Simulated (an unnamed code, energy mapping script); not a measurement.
# EuGe3Pt: energy mapping under PBE+U (6 eV)

How strongly do the moments of EuGe3Pt couple under PBE+U (6 eV)? The plan is to run several orders and fit a Heisenberg model.

Calculated with the unnamed code; PBE with U = 6 eV on Eu f, ortho-atomic projectors; plane waves, U on orthogonalised atomic orbitals unless named otherwise, collinear spin, no spin–orbit coupling.

**1. Set-up**

It takes space group I4mm (No. 107, tetragonal). Conventional cell: a = 4.463 Å, b = 4.463 Å, c = 10.062 Å, α = 90.00°, β = 90.00°, γ = 90.00°. Nearest to Eu lie 12 Ge at 3.30 to 3.41 Å and 5 Pt at 3.49 to 3.55 Å. Nearest to Ge lie 1 Pt at 2.45 Å and 4 Ge at 2.68 Å and 4 Eu at 3.30 Å. Nearest to Ge lie 2 Pt at 2.49 Å and 6 Ge at 2.68 to 3.16 Å and 4 Eu at 3.31 to 3.41 Å. Pt has 5 Ge at 2.45 to 2.49 Å and 5 Eu at 3.49 to 3.55 Å nearest. Farther neighbours are not listed.

As a file:

```cif
data_structure
_symmetry_space_group_name_H-M 'P 1'
_symmetry_Int_Tables_number 1
_cell_length_a 5.9392
_cell_length_b 5.9392
_cell_length_c 5.9392
_cell_angle_alpha 135.859
_cell_angle_beta 135.859
_cell_angle_gamma 64.199
_cell_volume 100.23
loop_
_atom_site_label
_atom_site_type_symbol
_atom_site_fract_x
_atom_site_fract_y
_atom_site_fract_z
_atom_site_occupancy
Eu1 Eu 0.00000 0.00000 0.00000 1
Ge2 Ge 0.40450 0.40450 0.00000 1
Ge3 Ge 0.75688 0.25688 0.50000 1
Ge4 Ge 0.25688 0.75688 0.50000 1
Pt5 Pt 0.64751 0.64751 0.00000 1
```

A Hubbard U penalises fractional filling of the shell. It raises the cost of virtual hops to the neighbours, so couplings that rest on such hops usually weaken.

**2. Which atoms carry moments**

One run in the crystal's own cell, under PBE with U = 5.4 eV on Eu f, ortho-atomic projectors, shows which elements keep a moment. Transition or f elements with 0.3 μB or more enter the spin model; moments induced on other atoms do not.

The input, input.yaml:

```yaml
crystal:
  lattice:
    - [-2.23165, 2.23165, 5.03125]
    - [2.23165, -2.23165, 5.03125]
    - [2.23165, 2.23165, -5.03125]
  atoms:
    - { symbol: Eu, position: [0.0, 0.0, 0.0], spin: 7.0 }
    - { symbol: Ge, position: [0.4045, 0.4045, 0.0] }
    - { symbol: Ge, position: [0.75688, 0.25688, 0.5] }
    - { symbol: Ge, position: [0.25688, 0.75688, 0.5] }
    - { symbol: Pt, position: [0.64751, 0.64751, 0.0] }
magnetization:
  spin_polarized: true
kpoints:
  mp_grid: { grid: [10, 10, 10] }
hamiltonian:
  xc: pbe
  hubbard:
    sites: [{ species: Eu, l: f, u_eff: 5.4 }]
    projectors: ortho-atomic
scf:
  occupations: { method: fermi_dirac, width: 0.1 }
output:
  eigenvalues: true
```

Started as:

```console
$ dft run input.yaml --threads 4 --pin off --max-ram 8192MiB --backend cpu --events-out ev --progress --plain --runs-dir out
```

Numbers of over 12 decimals in the logs are rounded to 6 here.

The log of the run:

```text
Engine: dft, aarch64-unknown-linux-gnu
Pseudopotentials: kind: paw
Pseudopotential: Eu, paw, valence charge 17, recommended cutoff 420 eV (normal), Eu.paw
Pseudopotential: Ge, paw, valence charge 14, recommended cutoff 420 eV (normal), Ge.paw
Pseudopotential: Pt, paw, valence charge 18, recommended cutoff 420 eV (normal), Pt.paw
Functional definition: PBE
  parameter kappa = 0.804
  parameter beta = 0.066725
  exchange = pbe_x(kappa = kappa, mu = beta*pi^2/3)
  correlation = pbe_c(beta = beta)
Crystal: 5 atoms, lattice volume = 100.228 Å³
Basis set: ecut = 420 eV, 1977 PW (Γ)
Bands: 52, of which v1, the nominal top of the filled ones, is band 39 counted from 1 (38 counted from 0)
Symmetry: 8 space group operations
Space group: I4mm (ITA 107), of the structure as read, at distance tolerance 4.6e-5 Å
Magnetic group: BNS 107.227 (UNI 887), of the structure as read, at distance tolerance 4.6e-5 Å
k-points: 102 of 1000 (time reversal used)
Non-local potential: Eu, projectors of the file, l = 0: 3, l = 1: 2, l = 2: 2, l = 3: 3
Non-local potential: Ge, projectors of the file, l = 0: 2, l = 1: 2, l = 2: 3, l = 3: 1
Non-local potential: Pt, projectors of the file, l = 0: 3, l = 1: 2, l = 2: 2, l = 3: 1
PAW form: soft (Blöchl's): semilocal exchange-correlation on the pseudo side does not see the compensation charge
PAW one-centre angular grid: Eu, 590 points (default); XC on 64 Gauss nodes
PAW one-centre angular grid: Ge, 590 points (default); XC on 64 Gauss nodes
PAW one-centre angular grid: Pt, 590 points (default); XC on 64 Gauss nodes
Initial density: superposition of atomic densities (chi_scale 0.1, normalization cell, long waves kept (reshape's long-wave potential 0.01 eV rms))
Initial wavefunctions: pseudopotential atomic-orbital guess
Functional: x = pbe(κ = 0.804, μ = 0.219515), c = pbe(β = 0.066725)
SCF iter   1: F=—  HF=-34178.379222 eV  |F-HF|=—  |Δ(HF+E_count)|=         —  Δρ=6.53e-2 (↑6.53e-2 ↓5.51e-2)  dr2=2.13e1  dr2_m=5.32e-1  M=6.918 μB ∫|m|=7.096 μB  β_m=0.30  ethr=3.10e-3  ⟨swp⟩=6.2  Hψ=36776  notcnv=0  defer=34
preconditioner: auto → Kerker (q_TF=auto, 2.611 Å⁻¹)  [metal: Δε(μ)=0.022 eV  Ē_g=18.934 eV  σ=0.100 eV  W_gap=0.06  n_scr=32 (ndim 8)  ℏωp=30.4 eV  f_vac=0.000  D(μ)=1.67/eV (n_scr^D=10)]
spin=Collinear: Kerker preconditioning applied to the charge; magnetization (m = ρ↑ − ρ↓) channel mixes plain (no charge-response kernel on spin).
SCF iter   2: F=—  HF=-34176.588335 eV  |F-HF|=—  |Δ(HF+E_count)|=    1.79e0  Δρ=3.06e-2 (↑3.06e-2 ↓2.38e-2)  dr2=2.89e0  dr2_m=2.21e-1  M=6.905 μB ∫|m|=7.070 μB  β_m=0.38  ethr=3.10e-3  ⟨swp⟩=3.0  Hψ=22928  notcnv=0
[...]
SCF iter   4: F=—  HF=-34177.390857 eV  |F-HF|=—  |Δ(HF+E_count)|=   2.41e-4  Δρ=1.51e-4 (↑1.51e-4 ↓1.50e-4)  dr2=3.74e-4  dr2_m=1.81e-7  M=6.972 μB ∫|m|=7.148 μB  β_m=0.61  ethr=7.31e-7  ⟨swp⟩=2.0  Hψ=14699  notcnv=0  defer=15
SCF iter   5: F=—  HF=-34177.390734 eV  |F-HF|=—  |Δ(HF+E_count)|=   1.23e-4  Δρ=9.20e-5 (↑9.20e-5 ↓6.13e-5)  dr2=4.46e-5  dr2_m=1.68e-6  M=6.971 μB ∫|m|=7.147 μB  β_m=0.66  ethr=4.86e-7  ⟨swp⟩=1.9  Hψ=12383  notcnv=0  defer=16
SCF iter   6: F=—  HF=-34177.390728 eV  |F-HF|=—  |Δ(HF+E_count)|=   6.28e-6  Δρ=5.01e-5 (↑5.01e-5 ↓2.91e-5)  dr2=5.73e-6  dr2_m=3.25e-7  M=6.971 μB ∫|m|=7.146 μB  β_m=0.83  ethr=5.79e-8  ⟨swp⟩=2.0  Hψ=14951  notcnv=0  defer=16
SCF iter   7: F=—  HF=-34177.390732 eV  |F-HF|=—  |Δ(HF+E_count)|=   4.11e-6  Δρ=7.89e-6 (↑7.89e-6 ↓7.30e-6)  dr2=3.62e-7  dr2_m=8.33e-10  M=6.971 μB ∫|m|=7.146 μB  β_m=0.92  ethr=7.44e-9  ⟨swp⟩=2.0  Hψ=16964  notcnv=0  defer=16
SCF iter   8: F=-34177.390732 eV  HF=-34177.390732 eV  |F-HF|=8.61e-8  |Δ(HF+E_count)|=   8.20e-8  Δρ=4.73e-6 (↑4.73e-6 ↓3.73e-6)  dr2=6.74e-8  dr2_m=2.29e-9  M=6.971 μB ∫|m|=7.146 μB  ethr=1.30e-10  ⟨swp⟩=3.7  Hψ=37707  notcnv=0
SCF 1 converged in 8 iterations: F = -34177.390732 eV  dr2 = 6.74e-8
[...]
SCF converged after 16 iterations (8 of them in the search for the orbital order of the open f shells)
Magnetization: 6.9707 μB (41.9854 up, 35.0146 down)
Absolute magnetization: 7.1456 μB (∫|ρ↑−ρ↓|, with the PAW one-centre terms)
Spin contamination: 0.0938 ħ² per cell (⟨S²⟩ above its minimum at these occupations)
Per-site moments (μB) at R_I (Å): [(6.915597, 1.360874), (-0.010549, 1.008681), (-0.013010, 1.026407), (-0.013010, 1.026407), (-0.018535, 1.008681)]
Free energy (F): -34177.390732 eV
Harris-Foulkes:  -34177.390732 eV  (|F-HF|=8.61e-8)
Internal energy: -34177.341203 eV  (E = F + TS)
E sigma→0 (E₀):  -34177.365967 eV
Entropy (-TS):   -0.049529 eV (-9.906 meV/atom)
Fermi energy:    13.743247 eV
--- Per-component energies (eV) ---
  E_band       = -510.497750
  E_kinetic    = 1325.954562
  E_local      = -10373.043816  (includes V_loc(G=0)·N_el)
  E_nonlocal   = 1931.187434
  E_hartree    = 4388.014236
  E_xc         = -668.618752
  E_vxc        = -703.494944  (∫ρ·V_xc dr)
  E_hubbard    = 0.204332  (on-site DFT+U / exact-exchange correction)
  E_vhub       = -18.348616  (the Hubbard potential's part of the band-sum identity)
  E_paw        = -21902.137013  (= ΣΔE_a)
  E_vpaw       = -1448.777874  (= ΣTr[D̂ρ^β])
  E_aug_tail   = 0.001136  (compensation charges beyond the density's cutoff)
  E_ewald      = -8878.903322
  E_smearing   = -0.049529  (= −TS)
  E_closure    = 0.000000  (closes the sum)
  Σ components = -34177.390732   (vs F -34177.390732, Δ=0.00e0)
--- Band table (eV; the first three rows and the last of 204) ---
  k-point 0 ↑: bands = [... 35 lower, 11.9941, 12.0953, 12.0953, 12.1535, 12.1792, 12.1884, 14.2356, 14.2356, ... 9 higher]
  k-point 1 ↑: bands = [... 35 lower, 11.9997, 12.0906, 12.0940, 12.1719, 12.2725, 12.3250, 13.2649, 13.4691, ... 9 higher]
  k-point 2 ↑: bands = [... 35 lower, 12.0742, 12.0938, 12.0997, 12.1761, 12.3447, 12.3534, 12.5190, 13.5156, ... 9 higher]
  k-point 101 ↓: bands = [... 35 lower, 15.6047, 15.7954, 15.9359, 16.2659, 16.7544, 16.7544, 17.0096, 17.8452, ... 9 higher]
Occupation matrices written to <dir>
```

It took 70 s on 4 threads of Arm Neoverse V2, shared host; peak memory 1.2 GiB; 4.4 min of CPU time.

Reading the cycles: dr2 is the Hartree energy of the density residual (eV), the measure of convergence; HF is the Harris–Foulkes estimate of the energy, which meets the free energy F at convergence.

Spin moment in the sphere by atom:

```
atom  spin moment in the sphere (μB)
 Eu1                            6.92
 Ge2                           -0.01
 Ge3                           -0.01
 Ge4                           -0.01
 Pt5                           -0.02
```

The run ends ferromagnetic; Eu carries the moments.

**3. One set of occupation matrices for all orders**

A corrected shell can settle in several orbital fillings. One parallel run, with an occupation width a fifth wider than the orders use, therefore is to supply the occupation matrices. All orders start from them.

Edit input.yaml of step 2 so:

```diff
@@ -18,6 +18,6 @@
   hubbard:
-    sites: [{ species: Eu, l: f, u_eff: 5.4 }]
+    sites: [{ species: Eu, l: f, u_eff: 6.0 }]
     projectors: ortho-atomic
 scf:
-  occupations: { method: fermi_dirac, width: 0.1 }
+  occupations: { method: fermi_dirac, width: 0.12 }
 output:
```

The log of the run:

```text
[...]
Crystal: 5 atoms, lattice volume = 100.228 Å³
Basis set: ecut = 420 eV, 1977 PW (Γ)
Bands: 52, of which v1, the nominal top of the filled ones, is band 39 counted from 1 (38 counted from 0)
Symmetry: 8 space group operations
[...]
k-points: 102 of 1000 (time reversal used)
[...]
SCF iter   1: F=—  HF=-34178.299278 eV  |F-HF|=—  |Δ(HF+E_count)|=         —  Δρ=6.68e-2 (↑6.68e-2 ↓5.52e-2)  dr2=2.17e1  dr2_m=5.62e-1  M=6.939 μB ∫|m|=7.121 μB  β_m=0.30  ethr=3.10e-3  ⟨swp⟩=6.2  Hψ=36736  notcnv=0  defer=44
[...]
SCF iter   8: F=-34177.380154 eV  HF=-34177.380154 eV  |F-HF|=6.35e-8  |Δ(HF+E_count)|=   6.70e-8  Δρ=4.70e-6 (↑4.70e-6 ↓3.28e-6)  dr2=5.58e-8  dr2_m=2.91e-9  M=6.979 μB ∫|m|=7.152 μB  ethr=1.30e-10  ⟨swp⟩=3.6  Hψ=37771  notcnv=0
SCF 1 converged in 8 iterations: F = -34177.380154 eV  dr2 = 5.58e-8
[...]
SCF converged after 16 iterations (8 of them in the search for the orbital order of the open f shells)
Magnetization: 6.9785 μB (41.9893 up, 35.0107 down)
Absolute magnetization: 7.1515 μB (∫|ρ↑−ρ↓|, with the PAW one-centre terms)
[...]
Per-site moments (μB) at R_I (Å): [(6.923622, 1.360874), (-0.010470, 1.008681), (-0.012874, 1.026407), (-0.012874, 1.026407), (-0.018530, 1.008681)]
Free energy (F): -34177.380154 eV
[...]
Internal energy: -34177.307527 eV  (E = F + TS)
E sigma→0 (E₀):  -34177.343840 eV
Entropy (-TS):   -0.072627 eV (-14.525 meV/atom)
Fermi energy:    13.739990 eV
[...]
--- Band table (eV; the first three rows and the last of 204) ---
  k-point 0 ↑: bands = [... 35 lower, 11.7740, 11.8726, 11.8726, 11.9226, 11.9572, 11.9675, 14.2218, 14.2218, ... 9 higher]
  k-point 1 ↑: bands = [... 35 lower, 11.8396, 11.8644, 11.8742, 11.9464, 12.1656, 12.1978, 13.2390, 13.4540, ... 9 higher]
  k-point 2 ↑: bands = [... 35 lower, 11.8448, 11.8719, 11.8845, 11.9509, 12.1923, 12.3081, 12.4631, 13.5028, ... 9 higher]
  k-point 101 ↓: bands = [... 35 lower, 15.6088, 15.7965, 15.9413, 16.2658, 16.7532, 16.7532, 17.0175, 17.8580, ... 9 higher]
Occupation matrices written to <dir>
```

The job ended after 70 s (4 threads; peak memory 1.2 GiB).

Numbers from this step:

- final state: ferromagnetic
- electrons in the corrected shells: 6.953 e
- largest moment: 6.924 μB

**4. Run 1 (parallel; cell A, 10 atoms)**

Each cell gets its own parallel run on the same mesh, so that most of the mesh error cancels in the differences.

The input, input.yaml:

```yaml
crystal:
  lattice:
    - [2.23165, -2.23165, -5.03125]
    - [2.23165, -2.23165, 5.03125]
    - [-4.4633, -4.4633, 0.0]
  atoms:
    - { symbol: Eu, position: [0.5, 0.5, 0.5], spin: 7.0 }
    - { symbol: Eu, position: [0.0, 0.0, 0.0], spin: 7.0 }
    - { symbol: Ge, position: [0.0955, 0.9045, 0.5] }
    - { symbol: Ge, position: [0.5955, 0.4045, 0.0] }
    - { symbol: Ge, position: [0.99312, 0.50688, 0.25] }
    - { symbol: Ge, position: [0.49312, 0.00688, 0.75] }
    - { symbol: Ge, position: [0.49312, 0.00688, 0.25] }
    - { symbol: Ge, position: [0.99312, 0.50688, 0.75] }
    - { symbol: Pt, position: [0.85249, 0.14751, 0.5] }
    - { symbol: Pt, position: [0.35249, 0.64751, 0.0] }
magnetization:
  spin_polarized: true
kpoints:
  mp_grid: { grid: [6, 6, 5] }
hamiltonian:
  xc: pbe
  hubbard:
    sites:
      - { species: Eu, l: f, u_eff: 6.0 }
      - { site: 0, l: f, u_eff: 6.0, starting_ns: [{ spin: up, occupation_matrix: eu1_major }, { spin: down, occupation_matrix: eu1_minor }] }
      - { site: 1, l: f, u_eff: 6.0, starting_ns: [{ spin: up, occupation_matrix: eu1_major }, { spin: down, occupation_matrix: eu1_minor }] }
    projectors: ortho-atomic
    occupation_matrices:
      eu1_major:
        matrix:
          - [0.992, 0.0, 0.0, 0.0, 0.0, 0.0, 0.0]
          - [0.0, 0.992, 0.0, 0.0, 0.0, -0.002, 0.0]
          - [0.0, 0.0, 0.992, 0.0, 0.0, 0.0, 0.002]
          - [0.0, 0.0, 0.0, 0.993, 0.0, 0.0, 0.0]
          - [0.0, 0.0, 0.0, 0.0, 0.988, 0.0, 0.0]
          - [0.0, -0.002, 0.0, 0.0, 0.0, 0.992, 0.0]
          - [0.0, 0.0, 0.002, 0.0, 0.0, 0.0, 0.992]
      eu1_minor:
        matrix:
          - [0.002, 0.0, 0.0, 0.0, 0.0, 0.0, 0.0]
          - [0.0, 0.001, 0.0, 0.0, 0.0, 0.0, 0.0]
          - [0.0, 0.0, 0.001, 0.0, 0.0, 0.0, 0.0]
          - [0.0, 0.0, 0.0, 0.002, 0.0, 0.0, 0.0]
          - [0.0, 0.0, 0.0, 0.0, 0.002, 0.0, 0.0]
          - [0.0, 0.0, 0.0, 0.0, 0.0, 0.001, 0.0]
          - [0.0, 0.0, 0.0, 0.0, 0.0, 0.0, 0.001]
scf:
  occupations: { method: fermi_dirac, width: 0.1 }
output:
  eigenvalues: true
  write_density: true
  write_potential: true
  elf: true
  volumetric_format: npy
```

The log of the run:

```text
[...]
Crystal: 10 atoms, lattice volume = 200.456 Å³
Basis set: ecut = 420 eV, 3927 PW (Γ)
Bands: 101, of which v1, the nominal top of the filled ones, is band 77 counted from 1 (76 counted from 0)
Symmetry: 8 space group operations
[...]
k-points: 39 of 180 (time reversal used)
[...]
Starting moments: Σ|m| = 14 μB on 2 of 10 sites
[...]
SCF iter   1: F=—  HF=-68352.850107 eV  |F-HF|=—  |Δ(HF+E_count)|=         —  Δρ=2.09e-1 (↑2.09e-1 ↓1.57e-1)  dr2=1.71e1  dr2_m=5.96e1  M=14.475 μB ∫|m|=15.068 μB  β_m=1.00  ethr=3.10e-3  ⟨swp⟩=6.0  Hψ=26350  notcnv=0  defer=8
[...]
SCF iter   5: F=—  HF=-68351.994278 eV  |F-HF|=—  |Δ(HF+E_count)|=    3.88e0  Δρ=2.48e-3 (↑2.31e-3 ↓2.48e-3)  dr2=1.10e-2  dr2_m=7.19e-3  M=13.979 μB ∫|m|=14.317 μB  β_m=0.30  ethr=9.81e-5  ⟨swp⟩=2.5  Hψ=13983  notcnv=0  defer=702
[...]
spin-set hold released at iteration 5 (site moments contracting): the magnetisation degrees of freedom join the quasi-Newton model from the next iteration; the mixer history was flushed
SCF iter   6: F=—  HF=-68353.297885 eV  |F-HF|=—  |Δ(HF+E_count)|=    1.30e0  Δρ=2.96e-3 (↑2.46e-3 ↓2.96e-3)  dr2=7.70e-3  dr2_m=1.14e-2  M=13.976 μB ∫|m|=14.308 μB  β_m=0.63  ethr=7.13e-6  ⟨swp⟩=2.5  Hψ=14814  notcnv=0  defer=702
[...]
SCF iter  15: F=-68354.731845 eV  HF=-68354.731845 eV  |F-HF|=1.24e-9  |Δ(HF+E_count)|=   7.39e-9  Δρ=1.11e-6 (↑1.11e-6 ↓6.39e-7)  dr2=3.56e-9  dr2_m=7.88e-10  M=13.970 μB ∫|m|=14.299 μB  ethr=2.94e-11  ⟨swp⟩=2.1  Hψ=20246  notcnv=0
SCF 1 converged in 15 iterations: F = -68354.731845 eV  dr2 = 3.56e-9
[...]
SCF converged after 15 iterations
an eigenvalue changed by more than its tolerance at an iteration that met the thresholds in force, so the SCF went on 1 time: the last check found none over its tolerance
Magnetization: 13.9703 μB (83.9851 up, 70.0149 down)
Absolute magnetization: 14.2985 μB (∫|ρ↑−ρ↓|, with the PAW one-centre terms)
[...]
Per-site moments (μB) at R_I (Å): [(6.923969, 1.360874), (6.923969, 1.360874), (-0.00995376, 1.008681), (-0.00995376, 1.008681), (-0.012150, 1.026407), (-0.012150, 1.026407), (-0.012150, 1.026407), (-0.012150, 1.026407), (-0.017468, 1.008681), (-0.017468, 1.008681)]
Free energy (F): -68354.731845 eV
[...]
Internal energy: -68354.622184 eV  (E = F + TS)
E sigma→0 (E₀):  -68354.677014 eV
Entropy (-TS):   -0.109661 eV (-10.966 meV/atom)
Fermi energy:    13.748420 eV
[...]
--- Specified on-site occupations, and those of the state reported ---
  electrons in the specified blocks: 13.9020 specified, 13.9065 found
  site 0 (l=f) ↑: largest change of an orbital's occupation 0.0008; electrons 6.9410 specified, 6.9422 found; spectral distance 0.0010
[...]
site 0 (l=f) ↓: largest change of an orbital's occupation 0.0007; electrons 0.0100 specified, 0.0111 found; spectral distance 0.0010
[...]
--- Band table (eV; the first three rows and the last of 78) ---
  k-point 0 ↑: bands = [... 73 lower, 11.8732, 11.8742, 11.8761, 11.8837, 11.9216, 11.9245, 11.9283, 11.9582, ... 20 higher]
  k-point 1 ↑: bands = [... 73 lower, 11.8652, 11.8756, 11.8786, 11.9120, 11.9260, 11.9289, 11.9476, 12.0220, ... 20 higher]
  k-point 2 ↑: bands = [... 73 lower, 11.8725, 11.8856, 11.8881, 11.8994, 11.9430, 11.9520, 11.9656, 12.1933, ... 20 higher]
  k-point 38 ↓: bands = [... 73 lower, 15.6427, 15.7941, 16.4545, 16.6157, 16.7903, 17.4211, 17.6309, 18.1911, ... 20 higher]
Occupation matrices written to <dir>
```

It took 90 s on 4 threads; peak memory 1.6 GiB.

Spin moment in the sphere by atom:

```
atom  spin moment in the sphere (μB)
 Eu1                            6.92
 Eu2                            6.92
 Ge3                           -0.01
 Ge4                           -0.01
 Ge5                           -0.01
 Ge6                           -0.01
 Ge7                           -0.01
 Ge8                           -0.01
 Pt9                           -0.02
Pt10                           -0.02
```

The run ends ferromagnetic.

Spin density in the ab plane at fractional z = 0.000, with atoms of Eu and Ge and Pt within 0.2 Å of it.

Ten even steps from '0' (0 e/Å³) to '9' (15 e/Å³), each cell a mean:
```
5100000000000016
0000000000000001
0000000000000000
0000000000000000
0000000000000000
0000000000000000
0000000000000000
0000000000000000
0000000000000000
0000000000000000
0000000000000000
0000000000000000
0000000000000000
0000000000000000
3200000000000001
9300000000000005
```
Columns run along a (5.9 Å), rows up along b (5.9 Å). Atoms in or near the plane, at fractional coordinates: Eu at (0.00, 0.00), Ge at (0.60, 0.40), Pt at (0.35, 0.65).

ELF in the ab plane at fractional z = 0.000, with atoms of Eu and Ge and Pt within 0.2 Å of it. It is the smooth field of the valence electrons, not physical close to the nuclei.

Ten even steps from '0' (0.03) to '9' (0.78), each cell a mean:
```
4971123333212794
9721233334312799
5213434434311578
0134467754310122
1234688854431100
2335888744554321
2335887545555532
3335664454234532
3334444530024532
3344445410035422
1122355410245311
0110135444553100
4542025555431001
9984113443210027
7895012222210279
0794012222211594
```
Columns run along a (5.9 Å), rows up along b (5.9 Å). Atoms in or near the plane, at fractional coordinates: Eu at (0.00, 0.00), Ge at (0.60, 0.40), Pt at (0.35, 0.65).

(Continued in part 2 of 3.)

[Logs and program files are shortened in this print: banners, set-up blocks, solver, clock and traceback lines can be left out without a mark of their own.]

[Logs are printed without paths, hosts, clocks, repeated set-up lines and the standing remarks that a program may print on its own settings, such as how far it seeks lower states.]

[Hosts, paths, dates, database ids (printed as entryN), source tags and the programs' standing remarks are cut or masked in the printed files.]

[Where a cell is said to come from a database of computed structures, the database is the Materials Project.]
